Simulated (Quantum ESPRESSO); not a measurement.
# BP (F-43m): functionals and potentials for phonons, part 4 of 4

Wanted: the same phonon run on BP (F-43m) at several levels.

Quantum ESPRESSO 7.5; DFT LDA, scalar-relativistic, plane waves, PseudoDojo norm-conserving pseudopotentials.

So far, highest optical zone-centre mode (no LO-TO term) (cm⁻¹): step 6 (modes with the sum rule) 821; step 11 (PBE PseudoDojo norm-conserving, cell volume +4.1 %) 800.

### Step 15. Self-consistent run for the response, PBEsol, PseudoDojo NC

Level of this step: DFT PBEsol, scalar-relativistic, plane waves, PseudoDojo norm-conserving pseudopotentials (Quantum ESPRESSO).

Contents of scf.in:

```
 &control
    calculation='scf',
    prefix='x',
    outdir='./tmp',
    pseudo_dir='./pseudo',
    tprnfor=.true.,
    tstress=.true.,
 /
 &system
    ibrav=0,
    nat=2,
    ntyp=2,
    ecutwfc=76.0,
    occupations='fixed',
    nbnd=6,
 /
 &electrons
    conv_thr=1.0d-12,
    mixing_beta=0.7,
    electron_maxstep=100,
 /
ATOMIC_SPECIES
 B      10.8100  B.upf
 P      30.9738  P.upf
CELL_PARAMETERS angstrom
     0.000000000    2.260328701    2.260328701
     2.260328701    0.000000000    2.260328701
     2.260328701    2.260328701    0.000000000
ATOMIC_POSITIONS crystal
 B      0.000000000   0.000000000   0.000000000
 P      0.250000000   0.250000000   0.250000000
K_POINTS automatic
 8 8 8 0 0 0
```

Run with:

```console
$ OMP_NUM_THREADS=1 mpirun -n 4 pw.x -nk 4 -in scf.in > scf.out
```

Output:

```text
[banners, grids, parts of the stress and lines that vanish by symmetry left out]
[banner, memory and clock lines left out]
Program PWSCF v.7.5

[...]
kinetic-energy cutoff     =      76.0000  Ry
     charge density cutoff     =     304.0000  Ry
     scf convergence threshold =      1.0E-12
[...]
Exchange-correlation= PBESOL
                           (   1   4  10   8   0   0   0)
[...]
24 Sym. Ops. (no inversion) found
[...]
number of k points=    29
[...]
End of self-consistent calculation
[...]
highest occupied, lowest unoccupied level (ev):     9.3631   10.5192
!    total energy              =     -19.78024794 Ry
[...]
convergence has been achieved in  11 iterations
[...]
atom    1 type  1   force =    -0.00000000    0.00000000    0.00000000
     atom    2 type  2   force =     0.00000000    0.00000000   -0.00000000
     Total force =     0.000000     Total SCF correction =     0.000000
[...]
total   stress  (Ry/bohr**3)                   (kbar)     P=        0.02
[...]
XML data file, charge density, pseudopotentials, collected wavefunctions
```

It took 3.1 s on 4 MPI ranks of Arm Neoverse V1, shared host; 12 s of CPU time.

Read from the output:

- pressure: 0.002 GPa
- gap on the k-mesh: 1.156 eV

### Step 16. Zone-centre response, PBEsol, PseudoDojo NC

It starts from a fresh copy of the ground state of step 15.

Contents of ph.in:

```
phonons
 &inputph
    prefix='x',
    outdir='./tmp',
    fildyn='g.dyn',
    tr2_ph=1.0d-18,
    epsil=.true.,
 /
0.000000000000 0.000000000000 0.000000000000
```

Run with:

```console
$ OMP_NUM_THREADS=1 mpirun -n 4 ph.x -nk 4 -in ph.in > ph.out
```

Output:

```text
[banners, grids, parts of the stress and lines that vanish by symmetry left out]
[banner, memory and clock lines left out]
Program PHONON v.7.5

[...]
Exchange-correlation= PBESOL
                           (   1   4  10   8   0   0   0)
[...]
kinetic-energy cut-off    =      76.0000  Ry
     charge density cut-off    =     304.0000  Ry
     convergence threshold     =      1.0E-18
[...]
Exchange-correlation= PBESOL
                           (   1   4  10   8   0   0   0)
[...]
q = (   0.0000000   0.0000000   0.0000000 )
     25 Sym.Ops. (with q -> -q+G )
     G cutoff =  280.9861  (  13851 G-vectors)     FFT grid: ( 36, 36, 36)
     number of k points=    29
[...]
Mode symmetry, T_d (-43m)  point group:
[...]
Dielectric constant
[...]
End of electric fields calculation
          Dielectric constant in cartesian axis
          (       9.608838298      -0.000000000       0.000000000 )
[...]
Ey  (       -0.00000       -0.59548       -0.00000 )
      Ez  (       -0.00000       -0.00000       -0.59548 )
           atom    2  P     Mean Z*:        0.51888
      Ex  (        0.51888        0.00000       -0.00000 )
      Ey  (       -0.00000        0.51888        0.00000 )
      Ez  (        0.00000       -0.00000        0.51888 )
          Effective charges Sum: Mean:       -0.07660
[...]
Effective charges (d Force / dE) in cartesian axis with asr applied:
           atom    1  B     Mean Z*:       -0.55718
[...]
atom    2  P     Mean Z*:        0.55718
[...]
q = (    0.000000000   0.000000000   0.000000000 )
[...]
freq (    1) =      -0.164617 [THz] =      -5.491032 [cm-1]
     freq (    2) =      -0.164617 [THz] =      -5.491032 [cm-1]
     freq (    3) =      -0.164617 [THz] =      -5.491032 [cm-1]
     freq (    4) =      24.331663 [THz] =     811.616927 [cm-1]
     freq (    5) =      24.331663 [THz] =     811.616927 [cm-1]
     freq (    6) =      24.331663 [THz] =     811.616927 [cm-1]
[...]
Mode symmetry, T_d (-43m)  point group:
     freq (   1-   3) =         -5.5  [cm-1]   --> T_2  G_15 P_4   I+R
     freq (   4-   6) =        811.6  [cm-1]   --> T_2  G_15 P_4   I+R
```

It took 32 s on 4 MPI ranks.

Read from the output:

```yaml
miss_of_the_charge_sum_rule: 0.0766 e
largest_acoustic_frequency_at_the_zone_centre_before_the_sum_rule: -5.49 cm⁻¹
highest_optical_zone_centre_mode_no_lo_to_term: 811.6 cm⁻¹
lowest_optical_zone_centre_mode: 811.6 cm⁻¹
mean_high_frequency_dielectric_constant: 9.609
largest_born_charge_in_size_third_of_the_trace: 0.5955 e
```

Born charge (rows field, columns displacement), before the sum rule (e), principal values of the symmetric part by kind of site:

```
atom  atoms with these values      low   middle     high     mean
  B1                        1  -0.5955  -0.5955  -0.5955  -0.5955
  P2                        1   0.5189   0.5189   0.5189   0.5189
```

In full for P2:

```
0.5189 0.0000 0.0000
0.0000 0.5189 0.0000
0.0000 0.0000 0.5189
```

The acoustic modes at Γ come out as far as 5.5 cm⁻¹ from zero, where they should vanish, a small numerical error; the Born charges miss their sum rule by 0.077 e, too much: mesh or cutoff is short for the field response.

### Step 17. Zone-centre analysis, PBEsol, PseudoDojo NC

Contents of dynmat.in:

```
 &input
    fildyn='g.dyn',
    asr='simple',
    fileig='dynmat.eig',
    lperm=.true.,
 /
```

Run with:

```console
$ dynmat.x -in dynmat.in > dynmat.out
```

Output:

```text
[banners, grids, parts of the stress and lines that vanish by symmetry left out]
[banner, memory and clock lines left out]
Program DYNMAT v.7.5

     Reading Dynamical Matrix from file g.dyn
     ...Force constants read
     ...epsilon and Z* read
     A direction for q was not specified:TO-LO splitting will be absent

     Polarizability (A^3 units)
     multiply by 0.258424 for Clausius-Mossotti correction
        15.822659   -0.000000    0.000000
        -0.000000   15.822659    0.000000
[...]
IR activities are in (D/A)^2/amu units

# mode   [cm-1]    [THz]      IR
    1     -0.00   -0.0000    0.0000
    2      0.00    0.0000    0.0000
    3      0.00    0.0000    0.0000
    4    811.62   24.3319    0.8938
    5    811.62   24.3319    0.8938
    6    811.62   24.3319    0.8938

Electronic dielectric permittivity tensor (relative, adimensional)
[...]
... with zone-center polar mode contributions
[...]
0.000000    9.734138    0.000000
         0.000000    0.000000    9.734138
```

Elapsed: 0.44 s, on 1 thread.

Read from the output:

```
mean static dielectric constant : 9.734
```

Unit eigenvectors of the mass-weighted matrix after the sum rule; no LO-TO term. The modes at Γ (shares of kinetic energy by element, %):

```
mode  frequency (cm⁻¹)  symmetry  B %  P %
   1               0.0  acoustic   26   74
   2               0.0  acoustic   26   74
   3               0.0  acoustic   26   74
   4             811.6        T2   74   26
   5             811.6        T2   74   26
   6             811.6        T2   74   26
```

With PBEsol and PseudoDojo NC the highest optical mode lies at 812 cm⁻¹, -1.2 % from the first level, in a cell 2.3 % larger.

### Step 18. Check by a frozen phonon, PBEsol, PseudoDojo NC

The atoms are moved along one mode, by 0.015 Å at most in any Cartesian component, and the restoring forces give its frequency without the response code: a check of the response kernel of this functional.

Contents of frozen.in:

```
 &control
    calculation='scf',
    prefix='x',
    outdir='./tmp',
    pseudo_dir='./pseudo',
    tprnfor=.true.,
 /
 &system
    ibrav=0,
    nat=2,
    ntyp=2,
    ecutwfc=76.0,
    occupations='fixed',
    nbnd=6,
 /
 &electrons
    conv_thr=1.0d-11,
    mixing_beta=0.7,
    electron_maxstep=100,
 /
ATOMIC_SPECIES
 B      10.8100  B.upf
 P      30.9738  P.upf
CELL_PARAMETERS angstrom
     0.000000000    2.260328701    2.260328701
     2.260328701    0.000000000    2.260328701
     2.260328701    2.260328701    0.000000000
ATOMIC_POSITIONS crystal
 B      0.003899483  -0.003899483   0.002736720
 P      0.248639101   0.251360899   0.249044967
K_POINTS automatic
 8 8 8 0 0 0
```

Run with:

```console
$ OMP_NUM_THREADS=1 mpirun -n 4 pw.x -nk 4 -in frozen.in > frozen.out
```

Output:

```text
[banners, grids, parts of the stress and lines that vanish by symmetry left out]
[banner, memory and clock lines left out]
Program PWSCF v.7.5

[...]
kinetic-energy cutoff     =      76.0000  Ry
     charge density cutoff     =     304.0000  Ry
     scf convergence threshold =      1.0E-11
[...]
Exchange-correlation= PBESOL
                           (   1   4  10   8   0   0   0)
[...]
number of k points=   260
[...]
c_bands:  2 eigenvalues not converged
     c_bands:  1 eigenvalues not converged
     c_bands:  1 eigenvalues not converged
     c_bands:  2 eigenvalues not converged
[...]
c_bands:  2 eigenvalues not converged
     c_bands:  2 eigenvalues not converged
[...]
End of self-consistent calculation
[...]
highest occupied, lowest unoccupied level (ev):     9.5226   10.5165
!    total energy              =     -19.77994696 Ry
[...]
convergence has been achieved in  10 iterations
[...]
atom    1 type  1   force =     0.00267840   -0.01526981    0.00016307
     atom    2 type  2   force =    -0.00267840    0.01526981   -0.00016307
     Total force =     0.021926     Total SCF correction =     0.000000

     XML data file, charge density, pseudopotentials, collected wavefunctions
```

Wall time 16 s (4 MPI ranks).

This step gave:

| Item | Value |
| --- | --- |
| gap on the k-mesh | 0.9939 eV |
| frequency from the forces | 811.4 cm⁻¹ |
| frequency from linear response | 811.6 cm⁻¹ |

The forces give 811.4 cm⁻¹ against 811.6 cm⁻¹ from linear response after the sum rule.

### Step 19. The LO-TO splitting (0 0 1)

Contents of dynmat.in:

```
 &input
    fildyn='g.dyn',
    asr='simple',
    fileig='dynmat.eig',
    q(1)=0.0,
    q(2)=0.0,
    q(3)=1.0,
 /
```

Run with:

```console
$ dynmat.x -in dynmat.in > dynmat.out
```

Output:

```text
[banner, memory and clock lines left out]
Program DYNMAT v.7.5

     Reading Dynamical Matrix from file g.dyn
     ...Force constants read
     ...epsilon and Z* read

     Polarizability (A^3 units)
     multiply by 0.258424 for Clausius-Mossotti correction
        15.822659   -0.000000    0.000000
        -0.000000   15.822659    0.000000
         0.000000    0.000000   15.822659

     IR activities are in (D/A)^2/amu units

# mode   [cm-1]    [THz]      IR
    1      0.00    0.0000    0.0000
    2      0.00    0.0000    0.0000
    3      0.00    0.0000    0.0000
    4    811.62   24.3319    0.8938
    5    811.62   24.3319    0.8938
    6    816.90   24.4900    0.8938
```

The job ended after 0.45 s (1 thread).

Read from the output:

| Item | Value |
| --- | --- |
| highest mode moved by the LO-TO term | 816.9 cm⁻¹ |

Zone-centre frequencies as printed; negative means imaginary. Modes:

```
mode  frequency (cm⁻¹)
   1                 0
   2                 0
   3                 0
   4             811.6
   5             811.6
   6             816.9
```

The field moves one mode, from 812 to 817 cm⁻¹; the others stay.

### Step 20. The ladder

Simple sum rule. Levels:

```
functional                  potentials  ecutwfc (Ry)  k mesh  volume (Å³/atom)  pressure (GPa)  gap (eV)  optical mode 1 (cm⁻¹)  optical mode 2 (cm⁻¹)  optical mode 3 (cm⁻¹)  mean ε∞  CPU time (s)
       LDA  PseudoDojo norm-conserving            76   8x8x8             11.29           -0.04     1.196                  821.4                  821.4                  821.4    9.461         127.7
       PBE  PseudoDojo norm-conserving            76   8x8x8             11.75               0     1.288                  800.2                  800.2                  800.2    9.435         143.1
    PBEsol  PseudoDojo norm-conserving            76   8x8x8             11.55               0     1.156                  811.6                  811.6                  811.6    9.609         137.3
```

### Step 21. Outcome

- space group after relaxation: F-43m
- volume per atom: 11.3 Å³
- gap on the k-mesh: 1.20 eV
- highest optical zone-centre mode (no LO-TO term): 821.4 cm⁻¹
- highest mode moved by the LO-TO term (probably not converged in the k mesh): 828.6 cm⁻¹
- mean high-frequency dielectric constant (probably not converged in the k mesh): 9.46
- largest Born charge in size (third of the trace) (probably not converged in the k mesh): 0.677 e
- mean static dielectric constant (probably not converged in the k mesh): 9.63
- imaginary optical modes at the zone centre, first level (no q mesh in this session): none
- highest listed optical mode, LDA with PseudoDojo NC: 821.4 cm⁻¹
- highest listed optical mode, PBE with PseudoDojo NC: 800.2 cm⁻¹
- highest listed optical mode, PBEsol with PseudoDojo NC: 811.6 cm⁻¹

**Reading.** Counted from their means, the levels span 4.0 % in volume and 2.6 % in the highest listed mode. Levels with a larger cell give a softer mode. At the LDA level the optical modes of BP (F-43m) at the zone centre (no LO-TO term) lie at 821 cm⁻¹. Along the directions run, the highest mode that the macroscopic field moves lies at 829 cm⁻¹. Lattice motion raises the mean dielectric constant from 9.461 to 9.626. The Born charges miss their sum rule by 0.073 e, a sign that the k mesh or the cutoff is short for the field response. ε∞, the Born charges and what follows from them are probably not converged in the k mesh. The Lyddane-Sachs-Teller relation holds: (ωLO/ωTO)² is 1.02 and ε₀/ε∞ is 1.02. These are harmonic frequencies at zero temperature: anharmonic shifts and linewidths and thermal expansion are left out.

Calculation against experiment:

| quantity | measured | LDA PseudoDojo norm-conserving, Quantum ESPRESSO | PBE PseudoDojo norm-conserving, Quantum ESPRESSO | PBEsol PseudoDojo norm-conserving, Quantum ESPRESSO |
| --- | --- | --- | --- | --- |
| lattice constant a (Å) | 4.5383 | 4.487 (-1.1 %) | 4.547 (+0.2 %) | 4.521 (-0.4 %) |
| Raman mode, TO at Gamma (T2), ambient … (cm⁻¹) | 794 | 821 (+3.5 %) | 800 (+0.8 %) | 812 (+2.2 %) |

Measured values from arxiv:1906.04101 (2019) and arxiv:1505.05714 (2015).

Verdict: The lattice constant a is off by -1.1 % at LDA PseudoDojo norm-conserving, Quantum ESPRESSO: fair agreement. Of the levels listed, nearest comes PBE PseudoDojo norm-conserving, Quantum ESPRESSO (+0.2 %). The Raman mode is off by +3.5 % at LDA PseudoDojo norm-conserving, Quantum ESPRESSO: fair agreement. Of the levels listed, nearest comes PBE PseudoDojo norm-conserving, Quantum ESPRESSO (+0.8 %). The grades are ours: good and fair within 0.7 and 1.5 % for the lattice constant a and 3 and 7 % for the Raman mode. Zero-point motion and thermal expansion (measured at up to 300 K) are not in the computed lattice constants and Raman mode. Limits of convergence are named above.

[Host names and launcher messages were left out of these logs when they were recorded.]

[Logs are printed without paths, hosts, clocks, repeated set-up lines and the standing remarks that a program may print on its own settings, such as how far it seeks lower states.]

[Hosts, paths, dates, database ids (printed as entryN), source tags and the programs' standing remarks are cut or masked in the printed files.]
